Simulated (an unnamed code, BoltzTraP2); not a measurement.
# Band extrema and thermoelectric coefficients of SrO, part 4 of 4

Aim: where do the bands of SrO have their extrema, how heavy are electrons and holes, and what Seebeck coefficient follows?

unnamed code; DFT LDA, scalar-relativistic, plane waves, PAW.

So far, gap on the ground-state mesh (eV): step 2 (a first look on a coarse mesh) 2.46; step 3 (relaxing cell and atoms, k-mesh 9×9×6, smearing width 0.02 eV) 2.64; step 6 (k-mesh 9×9×6, smearing width 0.01 eV, other band count) 2.64.

## (8) The same bands in BoltzTraP2

BoltzTraP2 reads the same dense bands, as an independent check.

This step: DFT LDA, scalar-relativistic, plane waves, PAW; rigid bands, constant relaxation time (BoltzTraP2 26.3.1).

Started as:

```console
$ btp2 -vv -n 2 interpolate -m 10 -e -0.12 -E 0.12 boltztrap.boltztrap
$ btp2 -vv -n 2 integrate interpolation.bt2 300:801:250
```

Numbers of over 12 decimals in the logs are rounded to 6 here.

Output:

```text
[... loader messages cut ...]
INFO    │ successfully loaded a VASP calculation
INFO    │ Fermi energy: 0.274173
INFO    │ Number of independent second-order linear response tensors: 2
INFO    │ Nvalence (before BANDANA) = 32.0
INFO    │ BANDANA output
INFO    │ 10 0.161531 0.189195 True
INFO    │ 11 0.161531 0.192055 True
INFO    │ 12 0.181651 0.214272 True
INFO    │ 13 0.181651 0.214860 True
INFO    │ 14 0.182567 0.218574 True
INFO    │ 15 0.182567 0.225716 True
INFO    │ 16 0.322631 0.418958 True
INFO    │ 17 0.357784 0.464038 True
INFO    │ Nvalence (after BANDANA chops off low and high lying bands) = 12.0
INFO    │ there are 259 irreducible k points in the input
INFO    │ 2590 irreducible k points have been requested
INFO    │ 24 unique rotations
INFO    │ 62160 total k points in the sphere
INFO    │ 3025 irreducible k points have been generated
INFO    │ the interpolation took 0.474 s
INFO    │ about to save the results to <dir>
INFO    │ saving the results took 0.125 s
INFO    │ successfully loaded a BT2 calculation
INFO    │ Fermi energy: 0.274173
INFO    │ sucessfully loaded interpolation.bt2
INFO    │ rebuilding the bands took 0.805 s
INFO    │ computing the DOS took 0.389 s
INFO    │ smoothing the DOS took 0.000489 s
INFO    │ Temperatures: [300. 550. 800.]
INFO    │ Fermi level from DFT: 0.274173
INFO    │ Refined Fermi level: 0.274268
INFO    │ Intrinsic chemical potential for each T: [0.27426836 0.27426836 0.27426836]
INFO    │ Chemical potentials: [0.18505875 0.18553327 0.18600779 0.18648231 0.18695683 0.18743135
INFO    │  ...
INFO    │ computing the FD moments took 0.106 s
INFO    │ trace output file: interpolation.trace
INFO    │ conductivity/seebeck output file: interpolation.condtens
INFO    │ Hall coefficient output file: interpolation.halltens
INFO    │ JSON output file: interpolation.btj
```

The job ended after 4.5 s (2 threads of Intel Xeon 6975P-C (Granite Rapids), shared host; peak memory 0.53 GiB).

Resolved: 1.6 or more steps of the interpolation mesh to the thermal or Fermi wavevector, and some 400 points in the thermal shell; interpolated between the rows of .condtens and .halltens to the stated doping; y agrees with x. Transport, by row:

```
T (K)  doping (cm^-3, + holes)  mu - E_VBM (eV)  S x (uV/K)  S z (uV/K)  sigma/tau x (1/(Ω m s))  sigma/tau z (1/(Ω m s))  kappa_e/tau x (W/(m K s))  kappa_e/tau z (W/(m K s))  R_H xyz, B along z (cm³/C)  resolved by the mesh
  300                 -1.00e21            3.409       -16.3       -15.4                  5.98e19                  3.77e19                    4.29e14                    2.73e14                    -0.00622                   yes
  300                 -3.00e20            3.014       -25.1       -25.1                  2.06e19                  1.31e19                    1.49e14                    9.62e13                     -0.0209                   yes
  300                 -1.00e20            2.825       -55.2       -54.1                  7.35e18                  5.14e18                    5.19e13                    3.51e13                     -0.0627                   yes
  300                 -3.00e19            2.717      -112.1      -110.8                  2.30e18                  1.65e18                    1.46e13                    1.01e13                      -0.206                    no
  300                 -1.00e19            2.663      -189.2        -188                  7.78e17                  5.56e17                    4.49e12                    3.21e12                      -0.617                   yes
  300                 -1.00e18            2.591      -378.3      -373.4                  7.68e16                  5.59e16                    4.30e11                    3.21e11                       -6.29                   yes
  300                  1.00e18           0.1177       668.4         618                  9.39e15                  5.81e16                    6.03e10                    3.58e11                        7.59                   yes
  300                  1.00e19           0.0575       470.8       421.5                  9.42e16                  5.76e17                    6.05e11                    3.57e12                       0.759                   yes
  300                  3.00e19           0.0278       377.7       330.6                  2.85e17                  1.70e18                    1.81e12                    1.06e13                       0.253                   yes
  300                  1.00e20          -0.0076       278.4       237.4                  9.71e17                  5.40e18                    6.04e12                    3.40e13                      0.0757                   yes
  300                  3.00e20          -0.0464       192.8       164.3                  3.00e18                  1.47e19                    1.84e13                    9.63e13                       0.025                   yes
  300                  1.00e21          -0.1055       113.2       103.4                  9.92e18                  4.15e19                    6.32e13                    2.99e14                     0.00727                   yes
  550                 -1.00e21            3.404       -26.8       -26.5                  5.91e19                  3.74e19                    8.03e14                    5.09e14                    -0.00627                   yes
  550                 -3.00e20            3.009       -51.8       -49.3                  2.05e19                  1.31e19                    2.64e14                    1.71e14                     -0.0209                   yes
  550                 -1.00e20            2.815       -98.8         -94                  7.31e18                  5.02e18                    8.72e13                    5.81e13                     -0.0624                   yes
  550                 -3.00e19            2.696      -175.4      -171.9                  2.26e18                  1.59e18                    2.47e13                    1.68e13                      -0.207                   yes
  550                 -1.00e19            2.625      -261.1      -257.9                  7.61e17                  5.38e17                    7.92e12                    5.43e12                      -0.621                   yes
  550                 -1.00e18            2.507      -455.4      -451.9                  7.62e16                  5.42e16                    7.74e11                    5.35e11                       -6.22                   yes
  550                  1.00e18           0.2783       762.6       745.7                  8.93e15                  4.32e16                    9.62e10                    5.55e11                        7.47                   yes
  550                  1.00e19           0.1689       564.6       547.9                  8.92e16                  4.32e17                    9.68e11                    5.57e12                       0.747                   yes
  550                  3.00e19           0.1162       470.4       454.4                  2.68e17                  1.29e18                    2.91e12                    1.67e13                       0.249                   yes
  550                  1.00e20           0.0571       368.2       354.5                  8.90e17                  4.22e18                    9.68e12                    5.49e13                      0.0746                   yes
  550                  3.00e20         -3.00e-4       277.7       269.5                  2.64e18                  1.22e19                    2.90e13                    1.60e14                      0.0248                   yes
  550                  1.00e21          -0.0731       187.3       191.2                  8.39e18                  3.69e19                    9.50e13                    4.97e14                     0.00733                   yes
  800                 -1.00e21            3.392       -42.1       -42.4                  5.86e19                  3.71e19                    1.21e15                    7.72e14                    -0.00629                   yes
  800                 -3.00e20            3.001       -74.6       -71.7                  2.04e19                  1.30e19                    3.66e14                    2.39e14                     -0.0209                   yes
  800                 -1.00e20            2.799      -133.5      -127.8                  7.22e18                  4.88e18                    1.19e14                    7.86e13                     -0.0624                   yes
  800                 -3.00e19            2.664      -219.9      -214.7                  2.22e18                  1.54e18                    3.43e13                    2.28e13                      -0.208                   yes
  800                 -1.00e19            2.573        -309        -304                  7.45e17                  5.19e17                    1.12e13                    7.48e12                      -0.622                   yes
  800                 -1.00e18            2.407      -504.9      -499.9                  7.48e16                  5.22e16                    1.11e12                    7.41e11                       -6.23                   yes
  800                  1.00e18           0.4688       834.3       833.7                  7.27e15                  3.41e16                    1.13e11                    5.83e11                        7.19                   yes
  800                  1.00e19           0.3099       636.1       635.6                  7.26e16                  3.40e17                    1.14e12                    5.84e12                       0.719                   yes
  800                  3.00e19           0.2339       541.7       541.4                  2.18e17                  1.02e18                    3.41e12                    1.75e13                       0.239                   yes
  800                  1.00e20           0.1499       438.9       439.3                  7.22e17                  3.37e18                    1.13e13                    5.78e13                      0.0716                   yes
  800                  3.00e20           0.0713       346.9       349.1                  2.14e18                  9.92e18                    3.36e13                    1.69e14                      0.0237                   yes
  800                  1.00e21          -0.0204       251.9       258.1                  6.79e18                  3.13e19                    1.08e14                    5.23e14                     0.00688                   yes
```

Where its mesh resolves the carriers it lies within 4 µV/K of the own sums, in the mean over directions.

## (9) Another input tried

In this try the input is made faulty on purpose, to show what that does.

An input tried on the way.

This step: DFT LDA, scalar-relativistic, plane waves, PAW (unnamed code).

The input, input.yaml:

```yaml
crystal:
  lattice:
    - [4.1891878002, 0.0, 0.0]
    - [-2.0945939001, 3.6279430562, 0.0]
    - [0.0, 0.0, 5.0495273071]
  atoms:
    - { symbol: Sr, position: [0.3333333333, 0.6666666667, 0.9375] }
    - { symbol: Sr, position: [0.6666666667, 0.3333333333, 0.4375] }
    - { symbol: O, position: [0.3333333333, 0.6666666667, 0.4375] }
    - { symbol: O, position: [0.6666666667, 0.3333333333, 0.9375] }
kpoints:
  mp_grid: { grid: [10, 10, 6] }
hamiltonian:
  xc: lda
scf:
  occupations: { method: fixed }
output:
  forces: true
  stress: true
  eigenvalues: true
phonons:
  electrical_resistivity: { temperatures: [300] }
  qmesh: [2, 2, 2]
```

Started as:

```console
$ dft run input.yaml --threads 2 --pin off --max-ram 5120MiB --backend cpu --events-out ev --progress --plain --runs-dir out
```

Output:

```text
Error: phonons.electrical_resistivity with scf.occupations: <method: fixed | width below 1e-15 eV> — under fixed occupations no state is partly filled, and the resistivity is of the states about the Fermi level of a metal; use a smeared scf.occupations method, or remove phonons.electrical_resistivity
```

It took 0.01 s on 2 threads; peak memory 0.25 GiB.

The program refused the input before any cycle.

The program's message: “Error: phonons.electrical_resistivity with scf.occupations: <method: fixed | width below 1e-15 eV> — under fixed occupations no state is partly filled, and the resistivity is of the states about the F …”

The fault put into the input: a metal's resistivity asked of a crystal with a gap.

## (10) What came out

```
gap                                                      : 2.637 eV, direct
valence-band maximum                                     : Γ
conduction-band minimum                                  : Γ
electron masses (mₑ)                                     : 0.355, 0.355, 0.474
hole masses (mₑ)                                         : 0.314, 3.92, 3.92
Seebeck coefficient at 300 K, n-type 1e19 cm⁻³ (x, y, z) : -188, -188, -187 µV/K
Seebeck coefficient at 300 K, p-type 1e19 cm⁻³ (x, y, z) : 472, 472, 423 µV/K
```

SrO has a direct gap of 2.64 eV at this level, from Γ to Γ, with conductivity masses of 0.39 mₑ (from the curvature) for electrons and 0.81 mₑ for holes. At 1e20 cm⁻³ and 300 K the power factor over τ is larger for holes, by a factor of 7.4; equal relaxation times are assumed, which favours heavy bands. BoltzTraP2 and the finer own interpolation differ by 1 µV/K in the median over 11 shared points, 3 at most. Between 1e17 and 1e18 cm⁻³ the Seebeck coefficient of holes falls by 198 µV/K, the (k/e) ln 10 = 198 µV/K a decade of a non-degenerate gas. Semilocal functionals usually give gaps that are too small, and light masses that are too light along with them. Spin–orbit coupling is left out, which can shift and split bands of the heavier elements. Heavy hole masses rest on level differences of a few meV, which the changing plane-wave count disturbs at this cutoff; they can be off by a quarter. The relaxation ended in space group P6_3/mmc.

[Launcher and loader lines and one remark on files are left out of these logs.]

[Logs are printed without paths, hosts, clocks, repeated set-up lines and the standing remarks that a program may print on its own settings, such as how far it seeks lower states.]

[Hosts, paths, dates, database ids (printed as entryN), source tags and the programs' standing remarks are cut or masked in the printed files.]
